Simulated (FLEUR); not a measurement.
# Fe3RhN: parallel and opposed starts, part 2 of 3

Does Fe3RhN prefer parallel or opposed moments?

FLEUR MaX-R8.1; PBE; all-electron FLAPW, Dirac cores, scalar-relativistic bands.

So far, largest spin moment in the muffin-tin sphere (μB): step 2 (run 1 (ferro +++)) 2.59.

**3. Run 2 (ferri ++-)**

An opposed order shows whether neighbours prefer unlike signs.

inp.xml

```
<?xml version="1.0" encoding="UTF-8" standalone="no"?>
<fleurInput fleurInputVersion="0.39">
   <comment>
      Fe3RhN
   </comment>
   <calculationSetup>
      <cutoffs Kmax="3.96" Gmax="13.9" GmaxXC="13.9" numbands="0"/>
      <scfLoop itmax="90" minDistance="0.00002" maxIterBroyd="15" imix="Anderson" alpha="0.05" precondParam="0.0" spinf="2.0" sdNocoIR="T"/>
      <coreElectrons ctail="T" frcor="F" kcrel="0" coretail_lmax="0"/>
      <xcFunctional name="pbe" relativisticCorrections="F"/>
      <magnetism jspins="2"/>
      <soc l_soc="F" theta="0.0" phi="0.0" spav="F"/>
      <expertModes spex="0" secvar="F"/>
      <geometryOptimization l_f="F" forcealpha="1.0" forcemix="BFGS" epsdisp="0.00001" epsforce="0.00001"/>
      <ldaU l_linMix="F" mixParam="0.05" spinf="1.0"/>
   </calculationSetup>
   <cell>
      <bzIntegration valenceElectrons="68.0" mode="hist" fermiSmearingEnergy="0.00293995">
         <kPointListSelection listName="default-1"/>
         <xi:include xmlns:xi="http://www.w3.org/2001/XInclude" href="kpts.xml"> </xi:include>
      </bzIntegration>
      <xi:include xmlns:xi="http://www.w3.org/2001/XInclude" href="sym.xml"> </xi:include>
      <bulkLattice scale="1.0">
         <bravaisMatrix>
            <row-1>    7.2554821412205959     0.0000000000000000     0.0000000000000000</row-1>
            <row-2>    0.0000000000000000     7.2554821412205959     0.0000000000000000</row-2>
            <row-3>    0.0000000000000000     0.0000000000000000     7.2554821412205959</row-3>
         </bravaisMatrix>
      </bulkLattice>
   </cell>
   <atomSpecies>
      <species name="Iron (Fe) 2.800" element="Fe" atomicNumber="26">
         <mtSphere radius="2.26" gridPoints="747" logIncrement="0.016"/>
         <atomicCutoffs lmax="8" lnonsphr="6"/>
         <electronConfig flipSpins="F">
            <coreConfig>(1s1/2) (2s1/2) (2p1/2) (2p3/2)</coreConfig>
            <valenceConfig>(3s1/2) (3p1/2) (3p3/2) (4s1/2) (3d3/2) (3d5/2)</valenceConfig>
            <stateOccupation state="(3d3/2)" spinUp="1.4" spinDown="1.0"/>
            <stateOccupation state="(3d5/2)" spinUp="3.0" spinDown="0.6"/>
         </electronConfig>
         <energyParameters s="4" p="4" d="3" f="4"/>
         <lo type="SCLO" l="0" n="3" eDeriv="0"/>
         <lo type="SCLO" l="1" n="3" eDeriv="0"/>
      </species>
      <species name="Iron (Fe) -2.800" element="Fe" atomicNumber="26">
         <mtSphere radius="2.26" gridPoints="747" logIncrement="0.016"/>
         <atomicCutoffs lmax="8" lnonsphr="6"/>
         <electronConfig flipSpins="F">
            <coreConfig>(1s1/2) (2s1/2) (2p1/2) (2p3/2)</coreConfig>
            <valenceConfig>(3s1/2) (3p1/2) (3p3/2) (4s1/2) (3d3/2) (3d5/2)</valenceConfig>
            <stateOccupation state="(3d3/2)" spinUp="1.0" spinDown="1.4"/>
            <stateOccupation state="(3d5/2)" spinUp="0.6" spinDown="3.0"/>
         </electronConfig>
         <energyParameters s="4" p="4" d="3" f="4"/>
         <lo type="SCLO" l="0" n="3" eDeriv="0"/>
         <lo type="SCLO" l="1" n="3" eDeriv="0"/>
      </species>
      <species name="Rhodium (Rh)" element="Rh" atomicNumber="45">
         <mtSphere radius="2.74" gridPoints="905" logIncrement="0.014"/>
         <atomicCutoffs lmax="10" lnonsphr="8"/>
         <electronConfig flipSpins="F">
            <coreConfig>(1s1/2) (2s1/2) (2p1/2) (2p3/2) (3s1/2) (3p1/2) (3p3/2) (4s1/2) (3d3/2) (3d5/2)</coreConfig>
            <valenceConfig>(4p1/2) (4p3/2) (5s1/2) (4d3/2) (4d5/2)</valenceConfig>
            <stateOccupation state="(5s1/2)" spinUp="0.500000" spinDown="0.500000"/>
            <stateOccupation state="(4d3/2)" spinUp="1.600000" spinDown="1.600000"/>
            <stateOccupation state="(4d5/2)" spinUp="2.400000" spinDown="2.400000"/>
         </electronConfig>
         <energyParameters s="5" p="5" d="4" f="4"/>
         <lo type="SCLO" l="1" n="4" eDeriv="0"/>
      </species>
      <species name="Nitrogen (N)" element="N" atomicNumber="7">
         <mtSphere radius="1.28" gridPoints="423" logIncrement="0.024"/>
         <atomicCutoffs lmax="6" lnonsphr="4"/>
         <electronConfig flipSpins="F">
            <coreConfig>(1s1/2)</coreConfig>
            <valenceConfig>(2s1/2) (2p1/2) (2p3/2)</valenceConfig>
            <stateOccupation state="(2p1/2)" spinUp="0.500000" spinDown="0.500000"/>
            <stateOccupation state="(2p3/2)" spinUp="1.000000" spinDown="1.000000"/>
         </electronConfig>
         <energyParameters s="2" p="2" d="3" f="4"/>
      </species>
   </atomSpecies>
   <atomGroups>
      <atomGroup species="Iron (Fe) 2.800">
         <relPos label="                   1">.0000000000 1.000/2.000 1.000/2.000</relPos>
         <relPos label="                   2">1.000/2.000 1.000/2.000 .0000000000</relPos>
         <force calculate="T" relaxXYZ="TTT"/>
      </atomGroup>
      <atomGroup species="Iron (Fe) -2.800">
         <relPos label="                   3">1.000/2.000 .0000000000 1.000/2.000</relPos>
         <force calculate="T" relaxXYZ="TTT"/>
      </atomGroup>
      <atomGroup species="Rhodium (Rh)">
         <relPos label="                   4">.0000000000 .0000000000 .0000000000</relPos>
         <force calculate="T" relaxXYZ="TTT"/>
      </atomGroup>
      <atomGroup species="Nitrogen (N)">
         <relPos label="                   5">1.000/2.000 1.000/2.000 1.000/2.000</relPos>
         <force calculate="T" relaxXYZ="TTT"/>
      </atomGroup>
   </atomGroups>
   <output dos="F" band="F" slice="F">
      <bandDOS minEnergy="-.5*Htr" maxEnergy="0.5*Htr" sigma="0.015" storeEVData="T"/>
      <plotting iplot="0" polar="F">
         <plot TwoD="T" vec1="  1.0  0.0  0.0" vec2="  0.0  1.0  0.0" vec3="  0.0  0.0  1.0" zero="  0.0  0.0  0.0" file="plot"/>
      </plotting>
      <moessbauerParams electricFieldGradient="F" isomerShift="F" coreHyperfine="F" valenceHyperfine="F"/>
   </output>
</fleurInput>
```

crystal.txt

```
Fe3RhN
&input film=F cartesian=F /
3.83943580330  0.00000000000  0.00000000000
0.00000000000  3.83943580330  0.00000000000
0.00000000000  0.00000000000  3.83943580330
1.8897261246
1.0 1.0 1.0

5
26 0.00000000000  0.50000000000  0.50000000000 : 2.800
26 0.50000000000  0.50000000000  0.00000000000 : 2.800
26 0.50000000000  0.00000000000  0.50000000000 : -2.800
45 0.00000000000  0.00000000000  0.00000000000
7 0.50000000000  0.50000000000  0.50000000000

&kpt div1=8 div2=8 div3=8 gamma=T /
```

On the command line:

```
$ OMP_NUM_THREADS=1 inpgen -f crystal.txt > inpgen.log  # inp.xml is then edited as shown
$ OMP_NUM_THREADS=1 mpirun -n 4 fleur_MPI > fleur.log
```

Output:

```text
[banner, memory and clock lines left out]
Welcome to FLEUR        (www.flapw.de)
      MaX-Release 8.1          (www.max-centre.eu)

 ========== k-point set info ==========
 Selected k-point list: default-1
 k-point list type: mesh
 0 x 0 x 0
 Number of k points: 76

 ------------Calculation Setup---------------------------
 Number of PE/node        :            4
 Number of OMP-threads    :            1
 k-points in parallel     :            4
 pe's per k-point         :            1
 No of k-point loops      :           19
 Eigenvalue solver        :       lapack
 Number of basis functions:          462
 Approximate size of matrices (H+S) per k-point:         0.003 GB
 Iteration:     1   Distance:      46.20059757 me/bohr^3
 Iteration:     2   Distance:      21.01174135 me/bohr^3
 Iteration:     3   Distance:      17.12058492 me/bohr^3
 Iteration:     4   Distance:      11.38374551 me/bohr^3
 Iteration:     5   Distance:       7.79042382 me/bohr^3
 Iteration:     6   Distance:       7.50918158 me/bohr^3
 Iteration:     7   Distance:       4.10598865 me/bohr^3
 Iteration:     8   Distance:       3.60475127 me/bohr^3
 Iteration:     9   Distance:       2.53589944 me/bohr^3
 Iteration:    10   Distance:       1.89866109 me/bohr^3
[... 20 iterations left out ...]
 Iteration:    31   Distance:       0.00357080 me/bohr^3
 Iteration:    32   Distance:       0.00247482 me/bohr^3
 Iteration:    33   Distance:       0.00137838 me/bohr^3
 Iteration:    34   Distance:       0.00064274 me/bohr^3
 Iteration:    35   Distance:       0.00022464 me/bohr^3
 Iteration:    36   Distance:       0.00011207 me/bohr^3
 Iteration:    37   Distance:       0.00010557 me/bohr^3
 Iteration:    38   Distance:       0.00005003 me/bohr^3
 Iteration:    39   Distance:       0.00002237 me/bohr^3
 Iteration:    40   Distance:       0.00001964 me/bohr^3

 ********************************************************************
 Run finished successfully
 Stop message:
   all done
 ********************************************************************

--- out.xml (last complete iteration) ---
<iteration numberForCurrentRun="   40" overallNumber="   40">
         [... left out ...]
         <bandgap value="0.0005379209" units="eV"/>
         <sumValenceSingleParticleEnergies value="-41.4767951873" units="Htr"/>
         <FermiEnergy value="0.4240315986" units="Htr"/>
         <valenceDensity>
            <mtCharges spin="1">
               <mtCharge atomType="1" total="8.6803561" s="1.1710399" p="3.1954924" d="4.2798982" f="0.0255920"/>
               <mtCharge atomType="2" total="6.3537156" s="1.1530210" p="3.1802124" d="1.9844413" f="0.0268269"/>
               <mtCharge atomType="3" total="7.5183334" s="0.2468866" p="3.2427085" d="3.9867348" f="0.0297297"/>
               <mtCharge atomType="4" total="1.4186124" s="0.4783764" p="0.9318737" d="0.0075568" f="0.0007046"/>
            </mtCharges>
            <mtCharges spin="2">
               <mtCharge atomType="1" total="6.1449417" s="1.1555969" p="3.1849959" d="1.7696630" f="0.0258992"/>
               <mtCharge atomType="2" total="8.4902620" s="1.1714022" p="3.2046977" d="4.0825041" f="0.0237354"/>
               <mtCharge atomType="3" total="7.0915026" s="0.2625223" p="3.2623344" d="3.5276913" f="0.0286040"/>
               <mtCharge atomType="4" total="1.4222793" s="0.4784936" p="0.9360460" d="0.0070900" f="0.0005778"/>
            </mtCharges>
            <spinDependentCharge spin="1" total="35.6553884" interstitial="3.0040148" mtSpheres="32.6513736"/>
            <spinDependentCharge spin="2" total="32.3446116" interstitial="3.0506845" mtSpheres="29.2939271"/>
            <totalCharge value="68.0000000000"/>
         </valenceDensity>
         [... left out ...]
         <magneticMomentsInMTSpheres units="muBohr">
            <globalMagMoment atomType="1" vec="0.00000   0.00000   2.53541"/>
            <localMagMoment atomType="1" vec="0.00000   0.00000   2.53541"/>
            <globalMagMoment atomType="2" vec="0.00000   0.00000  -2.13655"/>
            <localMagMoment atomType="2" vec="0.00000   0.00000  -2.13655"/>
            <globalMagMoment atomType="3" vec="0.00000   0.00000   0.42684"/>
            <localMagMoment atomType="3" vec="0.00000   0.00000   0.42684"/>
            <globalMagMoment atomType="4" vec="0.00000   0.00000  -0.00367"/>
            <localMagMoment atomType="4" vec="0.00000   0.00000  -0.00367"/>
         </magneticMomentsInMTSpheres>
         [... left out ...]
         <totalEnergy value="    -8658.4132636313" units="Htr">
            <sumOfEigenvalues value="    -5081.5921305081">
               <coreElectrons value="-5040.1153353208"/>
               <valenceElectrons value="-41.4767951873"/>
            </sumOfEigenvalues>
            <densityCoulombPotentialIntegral value="-13587.0068557804"/>
            <densityEffectivePotentialIntegral value="-13994.9590500565"/>
            <chargeDenXCDenIntegral value="-313.6871317856"/>
            <FockExchangeEnergyValence value="0.0000000000"/>
            <FockExchangeEnergyCore value="0.0000000000"/>
         [... left out ...]
            <tkbTimesEntropy value="0.0050527414"/>
            <freeEnergy value="-8658.4183163727"/>
            <extrapolationTo0K value="-8658.4157900020"/>
         </totalEnergy>
         <densityConvergence units="me/bohr^3">
            <chargeDensity spin="1" distance="0.0000063590"/>
            <chargeDensity spin="2" distance="0.0000177481"/>
            <overallChargeDensity distance="0.0000196396"/>
            <spinDensity distance="0.0000180318"/>
         </densityConvergence>
      </iteration>
```

Elapsed: 1.7 min, on 4 MPI ranks of Intel Xeon 6975P-C (Granite Rapids), shared host; peak memory 0.4 GiB; 6.7 min of CPU time.

Spin moment in the muffin-tin sphere by atom:

```
atom  spin moment in the muffin-tin sphere (μB)
 Fe1                                       2.54
 Fe2                                       2.54
 Fe3                                      -2.14
 Rh4                                       0.43
  N5                                       0.00
```

Numbers from this step:

- free energy: -235607.5651 eV
- program's band gap on this mesh (in a metal only a level spacing): 5.38e-4 eV
- magnetization: 3.311 μB
- final state: ferrimagnetic

It lies 91.1 meV a seeded atom over the first start, and its largest moment is 2.54 μB against 2.59 μB.

**4. Run 3 (no spin polarisation)**

A spinless run gives the zero against which the gain from the moments is read.

Edit inp.xml of step 3 so:

```diff
@@ -10,3 +10,3 @@
       <xcFunctional name="pbe" relativisticCorrections="F"/>
-      <magnetism jspins="2"/>
+      <magnetism jspins="1"/>
       <soc l_soc="F" theta="0.0" phi="0.0" spav="F"/>
@@ -31,3 +31,3 @@
    <atomSpecies>
-      <species name="Iron (Fe) 2.800" element="Fe" atomicNumber="26">
+      <species name="Iron (Fe)" element="Fe" atomicNumber="26">
          <mtSphere radius="2.26" gridPoints="747" logIncrement="0.016"/>
@@ -37,17 +37,4 @@
             <valenceConfig>(3s1/2) (3p1/2) (3p3/2) (4s1/2) (3d3/2) (3d5/2)</valenceConfig>
-            <stateOccupation state="(3d3/2)" spinUp="1.4" spinDown="1.0"/>
-            <stateOccupation state="(3d5/2)" spinUp="3.0" spinDown="0.6"/>
-         </electronConfig>
-         <energyParameters s="4" p="4" d="3" f="4"/>
-         <lo type="SCLO" l="0" n="3" eDeriv="0"/>
-         <lo type="SCLO" l="1" n="3" eDeriv="0"/>
-      </species>
-      <species name="Iron (Fe) -2.800" element="Fe" atomicNumber="26">
-         <mtSphere radius="2.26" gridPoints="747" logIncrement="0.016"/>
-         <atomicCutoffs lmax="8" lnonsphr="6"/>
-         <electronConfig flipSpins="F">
-            <coreConfig>(1s1/2) (2s1/2) (2p1/2) (2p3/2)</coreConfig>
-            <valenceConfig>(3s1/2) (3p1/2) (3p3/2) (4s1/2) (3d3/2) (3d5/2)</valenceConfig>
-            <stateOccupation state="(3d3/2)" spinUp="1.0" spinDown="1.4"/>
-            <stateOccupation state="(3d5/2)" spinUp="0.6" spinDown="3.0"/>
+            <stateOccupation state="(3d3/2)" spinUp="1.200000" spinDown="1.200000"/>
+            <stateOccupation state="(3d5/2)" spinUp="1.800000" spinDown="1.800000"/>
          </electronConfig>
@@ -83,8 +70,5 @@
    <atomGroups>
-      <atomGroup species="Iron (Fe) 2.800">
+      <atomGroup species="Iron (Fe)">
          <relPos label="                   1">.0000000000 1.000/2.000 1.000/2.000</relPos>
          <relPos label="                   2">1.000/2.000 1.000/2.000 .0000000000</relPos>
-         <force calculate="T" relaxXYZ="TTT"/>
-      </atomGroup>
-      <atomGroup species="Iron (Fe) -2.800">
          <relPos label="                   3">1.000/2.000 .0000000000 1.000/2.000</relPos>
```

crystal.txt

```
Fe3RhN
&input film=F cartesian=F /
3.83943580330  0.00000000000  0.00000000000
0.00000000000  3.83943580330  0.00000000000
0.00000000000  0.00000000000  3.83943580330
1.8897261246
1.0 1.0 1.0

5
26 0.00000000000  0.50000000000  0.50000000000
26 0.50000000000  0.50000000000  0.00000000000
26 0.50000000000  0.00000000000  0.50000000000
45 0.00000000000  0.00000000000  0.00000000000
7 0.50000000000  0.50000000000  0.50000000000

&kpt div1=8 div2=8 div3=8 gamma=T /
```

Output:

```text
[banner, memory and clock lines left out]
Welcome to FLEUR        (www.flapw.de)
      MaX-Release 8.1          (www.max-centre.eu)

 ========== k-point set info ==========
 Selected k-point list: default-1
 k-point list type: mesh
 0 x 0 x 0
 Number of k points: 36

 [... set-up left out ...]
 Iteration:     1   Distance:      68.62229489 me/bohr^3
 Iteration:     2   Distance:      25.84488888 me/bohr^3
 Iteration:     3   Distance:      18.95732372 me/bohr^3
 Iteration:     4   Distance:      13.85393953 me/bohr^3
 Iteration:     5   Distance:       8.11912044 me/bohr^3
[...]
<FermiEnergy value="0.4108423628" units="Htr"/>
         [... left out ...]
         <totalEnergy value="    -8658.3796481166" units="Htr">
            <sumOfEigenvalues value="    -5082.2366177976">
               <coreElectrons value="-5040.7606106833"/>
               <valenceElectrons value="-41.4760071144"/>
            </sumOfEigenvalues>
         [... left out ...]
            <freeEnergy value="-8658.3878340608"/>
            <extrapolationTo0K value="-8658.3837410887"/>
         </totalEnergy>
         <densityConvergence units="me/bohr^3">
            <chargeDensity spin="1" distance="0.0000191416"/>
         </densityConvergence>
      </iteration>
```

It took 20 s on 4 MPI ranks; peak memory 0.28 GiB.

Numbers from this step:

| Property | Result |
| --- | --- |
| free energy | -235606.7356 eV |
| program's band gap on this mesh (in a metal only a level spacing) | 0.001792 eV |
| final state | non-magnetic (no spin polarisation) |

It lies 368 meV a seeded atom over the first start.

**5. Energies of the orders**

Free energies are divided by the number of seeded atoms.

Orders:

```
               start    final state  typed order kept  energy over the lowest (meV a seeded atom)  largest sphere moment (μB)  net moment (μB a primitive cell)  mesh matched  CPU time (s)
           ferro +++  ferromagnetic               yes                                           0                       2.591                             8.608           yes         151.6
           ferri ++-  ferrimagnetic               yes                                       91.07                       2.535                             3.311           yes         402.8
no spin polarisation   non-magnetic                 -                                       367.6                           0                                 0           yes         79.37
```

(Continued in part 3 of 3.)

[Logs and program files are shortened in this print: banners, set-up blocks, solver, clock and traceback lines can be left out without a mark of their own.]

[Logs are printed without paths, hosts, clocks, repeated set-up lines and the standing remarks that a program may print on its own settings, such as how far it seeks lower states.]

[Hosts, paths, dates, database ids (printed as entryN), source tags and the programs' standing remarks are cut or masked in the printed files.]

[Where a cell is said to come from a database of computed structures, the database is the Materials Project.]
